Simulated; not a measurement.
# GeS2 (model structure): what the settings do to the optical spectrum

Settings are changed, step by step, from a base run on GeS2 (model structure). The structure is a model built here, which may or may not match a known phase.

Calculated with an electronic-structure code; DFT, PBE, plane-wave PAW, default files, scalar-relativistic, independent-particle optical response without local fields.

Report form: the programs' logs are mostly left out.

In doubt: masses and optical values from hybrid runs of this build are listed as unsure, which bears on optical spectra.

## (1) Set-up

The cell holds 3 atoms: 1 Ge and 2 S. Its edges and angles: a = 3.496 Å, b = 3.496 Å, c = 29.358 Å, α = 90.0°, β = 90.0°, γ = 120.0°. All Sn replaced by Ge in a single layer of SnS2. Vacuum lies along c. The height across the vacuum is the one that the program set for its solve, not the one typed.

## (2) Relaxation

Spectra hang on bond lengths, so the cell is first brought to its minimum.

This step: DFT, PBE, plane-wave PAW, default files, scalar-relativistic, relaxation.

The input, input.yaml:

```yaml
crystal:
  lattice:
    - [3.49574092, 0.0, 0.0]
    - [-1.74787046, 3.02740044, 0.0]
    - [0.0, 0.0, 18.92206428]
  atoms:
    - { symbol: Ge, position: [0.0, 0.0, 0.49999125] }
    - { symbol: S, position: [0.66666667, 0.33333333, 0.57342993] }
    - { symbol: S, position: [0.33333333, 0.66666667, 0.42657007] }
  periodic: [true, true, false]
kpoints:
  mp_grid: { grid: [9, 9, 1] }
scf:
  occupations: { method: fermi_dirac, width: 0.05 }
hamiltonian:
  xc: pbe
  pseudopotentials: { kind: paw }
output:
  forces: true
  stress: true
relax:
  f_tol: 0.02
  max_steps: 50
  cell: {}
```

The run is started by

```bash
$ dft run input.yaml --threads 4 --pin off --max-ram 8192MiB --backend cpu --events-out ev --progress --plain --runs-dir out
```

Run time: 4.4 s. Hardware: 4 threads of Intel Xeon Platinum 8488C (Sapphire Rapids), shared host; peak memory 0.64 GiB; 15 s of CPU time.

With the open boundary the program solves in a cell lengthened to 29.4 Å along the normal; volumes below are of that cell.

Relaxation path:

```
step  energy less that of the first step (eV)  largest force component (eV/Å)  volume (Å³)
   1                                   0.0000                          0.0662       310.69
   2                                  -0.0121                          0.1888       302.62
   3                                  -0.0003                          0.4235       299.08
   4                                  -0.0151                          0.0067       301.92
  5*                                  -0.0149                          0.0066       301.92
```

Relaxation steps marked * repeat the geometry before them on a plane-wave basis chosen anew for their cell, so energy and pressure can jump there. Relaxation step 3 was tried and not accepted.

Forces are held to the 12 operations that the run works with; a distortion that breaks them can't arise in this run.

```
cell as run  before  after  change
      a (Å)   3.496  3.446  -1.4 %
      b (Å)   3.496  3.446  -1.4 %
```

Final coordinates:

```
Ge S
1.0
     3.44604    0.00000    0.00000
    -1.72302    2.98435    0.00000
     0.00000    0.00000   29.35778
Ge S
1 2
Direct
  0.00000 0.00000 0.32226
  0.66667 0.33333 0.36984
  0.33333 0.66667 0.27469
```

The relaxation ends with a largest force component of 0.0066 eV/Å.

## (3) Spectrum

With the density converged, the vertical transitions are summed over the zone.

This step: DFT, PBE, plane-wave PAW, default files, scalar-relativistic, independent-particle optical response without local fields.

The input, input.yaml:

```yaml
crystal:
  lattice:
    - [3.4460353222, 0.0, 0.0]
    - [-1.7230176611, 2.9843541313, 0.0]
    - [0.0, 0.0, 17.79]
  atoms:
    - { symbol: Ge, position: [0.0, 0.0, 0.5] }
    - { symbol: S, position: [0.6666666667, 0.3333333333, 0.5785103899] }
    - { symbol: S, position: [0.3333333333, 0.6666666667, 0.4214896101] }
kpoints:
  mp_grid: { grid: [9, 9, 1] }
scf:
  occupations: { method: fixed }
hamiltonian:
  xc: pbe
  pseudopotentials: { kind: paw }
output:
  optics:
    e_range: [0, 15]
    de: 0.05
    sigma: 0.1
    nscf_kmesh: { grid: [18, 18, 1] }
    bands: { spectra_wanted_up_to: 15 }
```

The job ended after 11 s (4 threads; peak memory 1 GiB).

Numbers from this step:

- static polarisability along x: 4.507 Å
- onset (0.5 % absorbance, or the direct gap if higher): 1.490 eV
- strongest absorbance peak: 5.317 eV
- peak absorbance: 27.80 %
- least direct gap on the mesh: 1.156 eV
- bands summed: 49
- spectra valid up to: 20.37 eV
- program's estimate of the k-sum error in Im epsilon: 0.04 %
- electrons in the f-sum: 14.34

The absorbance of the free sheet, E ∥ x or y has structure finer than the step of the table below, so its rows give means over 0.5 eV, whole bins alone (the curve runs from 0 to 15 eV). Peaks (eV: height): 3.90: 19.8, 5.30: 27.6, 7.00: 19.6, 9.40: 12.9.

Table of absorbance of the free sheet, E ∥ x or y by photon energy; means over each step:

photon energy (eV), absorbance of the free sheet, E ∥ x or y (%) and a bar:
```
      0.5        0.0 
      1.0        0.0 
      1.5        0.6 #
      2.0        1.3 ##
      2.5        2.5 ###
      3.0        5.6 ########
      3.5       11.6 ################
      4.0       15.4 #####################
      4.5       12.8 ##################
      5.0       15.6 ######################
      5.5       21.7 ##############################
      6.0       17.7 ########################
      6.5       16.8 #######################
      7.0       16.6 #######################
      7.5        7.1 ##########
      8.0        6.4 #########
      8.5        8.4 ############
      9.0        9.2 #############
      9.5       11.7 ################
     10.0        8.6 ############
     10.5        6.3 #########
     11.0        4.8 #######
     11.5        4.5 ######
     12.0        5.0 #######
     12.5        4.6 ######
     13.0        4.9 #######
     13.5        4.5 ######
     14.0        4.0 #####
     14.5        3.4 #####
```

## (4) Hybrid HSE06

A hybrid functional mixes in exact exchange, which opens the gap towards quasiparticle values at a higher cost.

This step: DFT, HSE06, plane-wave PAW, default files, scalar-relativistic, independent-particle optical response without local fields.

Changes to input.yaml since step 3:

```diff
@@ -10,7 +10,8 @@
 kpoints:
-  mp_grid: { grid: [9, 9, 1] }
+  mp_grid: { grid: [5, 5, 1] }
 scf:
   occupations: { method: fixed }
+  n_extra_bands: 16
 hamiltonian:
-  xc: pbe
+  xc: hse06
   pseudopotentials: { kind: paw }
@@ -20,4 +21,4 @@
     de: 0.05
-    sigma: 0.1
-    nscf_kmesh: { grid: [18, 18, 1] }
-    bands: { spectra_wanted_up_to: 15 }
+    sigma: 0.15
+    nscf_kmesh: { grid: [9, 9, 1] }
+    bands: scf
```

Run time: 3.2 min. Hardware: 4 threads; peak memory 1.5 GiB.

Numbers from this step:

| Item | Value |
| --- | --- |
| static polarisability along x | 3.232 Å |
| least direct gap on the mesh | 2.019 eV |
| bands summed | 29 |
| spectra valid up to | 10.09 eV |
| electrons in the f-sum | 14.85 |

The sum runs over mesh points 0.23 Å⁻¹ apart with no interpolation, so peaks are partly noise of the mesh and static values carry its error.

The runs together. Table of absorbance of the free sheet by photon energy; read off at these points:

```
photon energy (eV)  base run (%)  hybrid HSE06 (%)
              1.00        6.6e-4                 0
              1.50         0.514                 0
              2.00          1.33             0.232
              2.50          2.22              1.50
              3.00          4.95              2.03
              3.50          13.2              1.30
              3.90          19.8              3.68
              4.00          17.7              2.58
              4.50          13.6              14.2
              5.00          14.5              12.9
              5.30          27.6              13.5
              5.50          20.1              15.1
              6.00          16.8              20.1
              6.25          18.6              25.1
              6.30          18.2              27.1
              6.50          15.0              19.2
              7.00          19.6              17.1
              7.50          6.74              30.3
              8.00          6.01              13.7
              8.50          7.91              13.7
              9.00          9.13              4.87
              9.40          12.9              14.6
              9.50          12.2              13.7
             10.00          8.54              10.4
             10.50          6.31                 -
             11.00          4.68                 -
             11.50          4.14                 -
             12.00          5.11                 -
             12.50          4.53                 -
             13.00          5.11                 -
             13.50          4.99                 -
             14.00          3.83                 -
             14.50          3.38                 -
             15.00          2.97                 -
```

The static polarisability goes from 4.51 to 3.23 Å and the least direct gap goes from 1.16 to 2.02 eV, at 18 times the base run's time. The lines are 0.15 eV wide here and 0.1 eV there, which moves peaks by itself. Part of this change is the error of a sum at mesh points without interpolation, not the method.

## (5) Settings drawn wide

A setting or two is moved away from the usual value to see whether the spectrum cares.

This step: DFT, RPBE, plane-wave PAW, default files, scalar-relativistic, independent-particle optical response without local fields.

Changes to input.yaml since step 4:

```diff
@@ -10,8 +10,8 @@
 kpoints:
-  mp_grid: { grid: [5, 5, 1] }
+  mp_grid: { grid: [9, 9, 1] }
 scf:
   occupations: { method: fixed }
-  n_extra_bands: 16
+  lower_state_search: "off"
 hamiltonian:
-  xc: hse06
+  xc: rpbe
   pseudopotentials: { kind: paw }
@@ -21,4 +21,4 @@
     de: 0.05
-    sigma: 0.15
-    nscf_kmesh: { grid: [9, 9, 1] }
-    bands: scf
+    sigma: 0.1
+    nscf_kmesh: { grid: [18, 18, 1] }
+    bands: { spectra_wanted_up_to: 15 }
```

The job ended after 11 s (4 threads; peak memory 0.99 GiB; 41 s of CPU time).

Read-outs, printed or worked out from the files:

```
static polarisability along x                         : 4.327 Å
onset (0.5 % absorbance, or the direct gap if higher) : 1.580 eV
strongest absorbance peak                             : 5.403 eV
peak absorbance                                       : 27.56 %
least direct gap on the mesh                          : 1.236 eV
bands summed                                          : 49
spectra valid up to                                   : 20.26 eV
electrons in the f-sum                                : 14.35
```

The absorbance of the free sheet has structure finer than the step of the table below, so its rows give means over 0.25 eV, whole bins alone (the curve runs from 0 to 15 eV). Peaks (eV: height): base run 3.900: 19.8, 5.300: 27.6, 7.000: 19.6, 9.400: 12.9; settings drawn wide 3.950: 20.0, 5.400: 27.6, 7.050: 19.2, 9.400: 13.0.

The runs together. The absorbance of the free sheet by photon energy; means over each step:

```
photon energy (eV)  base run (%)  settings drawn wide (%)
              0.75             0                        0
              1.00       0.00612                   6.1e-4
              1.25         0.188                   0.0902
              1.50         0.547                    0.399
              1.75          1.09                    0.901
              2.00          1.32                     1.24
              2.25          1.40                     1.31
              2.50          2.24                     1.79
              2.75          4.66                     3.78
              3.00          5.26                     5.18
              3.25          6.71                     6.20
              3.50          12.3                     10.2
              3.75          15.7                     15.0
              4.00          16.7                     17.9
              4.25          11.3                     11.1
              4.50          13.2                     12.6
              4.75          12.8                     13.1
              5.00          14.6                     13.6
              5.25          23.7                     19.9
              5.50          20.9                     23.6
              5.75          18.7                     18.7
              6.00          17.1                     18.1
              6.25          17.5                     17.5
              6.50          15.8                     16.0
              6.75          17.2                     17.5
              7.00          18.2                     18.1
              7.25          11.1                     13.1
              7.50          6.76                     7.18
              7.75          6.10                     6.36
              8.00          6.13                     6.20
              8.25          7.93                     7.70
              8.50          8.14                     7.98
              8.75          8.70                     8.56
              9.00          9.03                     8.93
              9.25          11.2                     11.1
              9.50          12.1                     12.4
              9.75         10.00                     10.4
             10.00          8.63                     8.99
             10.25          7.28                     7.46
             10.50          6.30                     6.47
             10.75          5.44                     5.61
             11.00          4.71                     4.79
             11.25          4.32                     4.30
             11.50          4.28                     4.21
             11.75          5.15                     5.00
             12.00          5.05                     5.17
             12.25          4.57                     4.71
             12.50          4.59                     4.57
             12.75          4.93                     4.94
             13.00          5.02                     5.01
             13.25          4.36                     4.52
             13.50          4.78                     4.80
             13.75          4.25                     4.42
             14.00          3.91                     4.00
             14.25          3.74                     3.80
             14.50          3.38                     3.58
             14.75          3.08                     3.18
```

The static polarisability goes from 4.51 to 4.33 Å, the least direct gap goes from 1.16 to 1.24 eV, the onset goes from 1.49 to 1.58 eV and the strongest peak goes from 5.32 to 5.40 eV, at about the same cost.

## (6) Cost and result

Times are for 4 threads of Intel Xeon Platinum 8488C (Sapphire Rapids), shared host. Results by setting:

```
no.                             run  static polarisability along x (Å)  least direct gap on the mesh (eV)     time  memory (GiB)
  1                        spectrum                              4.507                              1.156     11 s           1.0
  2  hybrid HSE06 (k not converged)                              3.232                              2.019  3.2 min           1.5
  3             settings drawn wide                              4.327                              1.236     11 s          0.99
```

## (7) Results

| Item | Value |
| --- | --- |
| static polarisability along x | 4.51 Å |
| onset (0.5 % absorbance, or the direct gap if higher) | 1.49 eV |
| strongest absorbance peak | 5.32 eV |
| peak absorbance | 27.8 % |

In words: The static polarisability moves most in “hybrid HSE06” (-28 %, partly through the sum over k) and “settings drawn wide” (-4 %). In the base run the highest peak of the absorbance is 27.8 % of normally incident light, at 5.32 eV (E ∥ x, up to 15 eV). Across the runs of step 6 the static polarisability along x runs from 3.23 Å (hybrid HSE06 (k not converged)) to 4.51 Å (spectrum), while the wall time spans a factor of 18. Excitons and phonon-assisted transitions are missing, and so are local fields; PBE gaps are as a rule too small, which pulls the onset down and the polarisability up. In the base run ε includes the program's bounded estimate of what the bands above those summed add. In the base run the cell is 17.8 Å high, and the in-plane polarisability is (ε − 1) times that height over 4π; a run in another cell uses its own height.

[Logs are printed without paths, hosts, clocks, repeated set-up lines and the standing remarks that a program may print on its own settings, such as how far it seeks lower states.]

[Hosts, paths, dates, database ids (printed as entryN), source tags and the programs' standing remarks are cut or masked in the printed files.]
